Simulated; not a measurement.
The system is MgTe (F-43m), space group F-43m.

```xyz
2
Lattice="0.0000 3.2058 3.2058 3.2058 0.0000 3.2058 3.2058 3.2058 0.0000" Properties=species:S:1:pos:R:3 pbc="T T T"
Mg    0.0000    0.0000    0.0000
Te    4.8088    4.8088    4.8088
```

Level of theory: DFT PBE+D3(BJ), scalar-relativistic, plane waves, PAW; PAW set soft_1. Settings: cutoff 420 eV, 8×8×8 k-mesh, 4×4×4 q-mesh, fixed occupations, PAW set soft 1. The program warns that the interpolation holds no quadrupole term, so branches close to Γ can be off in this crystal. Spin-orbit coupling is left out, which can matter for the heavy elements here. In the phonons the program treats the change of the C6 weights of the dispersion term with coordination only in part.

Phonopy on the run's constants, 15x15x15 mesh, Gaussian sigma 2.3 cm-1. Interpolated from a 4×4×4 q mesh.

Q: Predict the partial phonon density of states against wavenumber.

The top quarter of the spectrum is 87 % motion of Mg, the lightest element. Distinct peaks of the partial phonon density of states (Mg) stand at 240 and 268 cm⁻¹; the one at 240 cm⁻¹ is strongest.

The partial phonon density of states has structure finer than the step of the table below, so its rows give means over 10 cm⁻¹, whole bins alone (the curve runs from -10 to 308 cm⁻¹). Peaks (cm⁻¹: height): Mg 240.2: 0.170, 268.2: 0.0511; Te 48.0: 0.0616, 114.1: 0.0628, 240.2: 0.0333.

The partial phonon density of states by wavenumber; means over each step; values in 1/cm⁻¹/cell:

```tsv
wavenumber (cm⁻¹)	Mg	Te
0	2.5e-5	1.2e-4
10	2.3e-4	0.00119
20	9.1e-4	0.00475
30	0.00276	0.0145
40	0.00768	0.0397
50	0.0105	0.0526
60	0.00724	0.0365
70	0.00468	0.0242
80	6.1e-4	0.00496
90	6.9e-4	0.00740
100	8.9e-4	0.0135
110	0.00118	0.0396
120	3.2e-4	0.0231
130	5.5e-7	1.9e-4
140	0	0
150	0	0
160	0	0
170	0	0
180	0	0
190	0	0
200	0	0
210	0	0
220	0	0
230	0.0129	0.00276
240	0.136	0.0268
250	0.0190	0.00355
260	0.0132	2.8e-4
270	0.0455	0.00163
280	0.0290	0.00198
290	0.00744	8.3e-4
300	1.1e-5	1.8e-6
```

Measured cost: 93 s on 4 threads of Arm Neoverse V2, shared host (DFPT phonons, PBE+D3(BJ), MgTe, 2 atoms, k-mesh 8×8×8, cutoff 420 eV, q-mesh 4×4×4).

[Logs are printed without paths, hosts, clocks, repeated set-up lines and the standing remarks that a program may print on its own settings, such as how far it seeks lower states.]

[Hosts, paths, dates, database ids (printed as entryN), source tags and the programs' standing remarks are cut or masked in the printed files.]
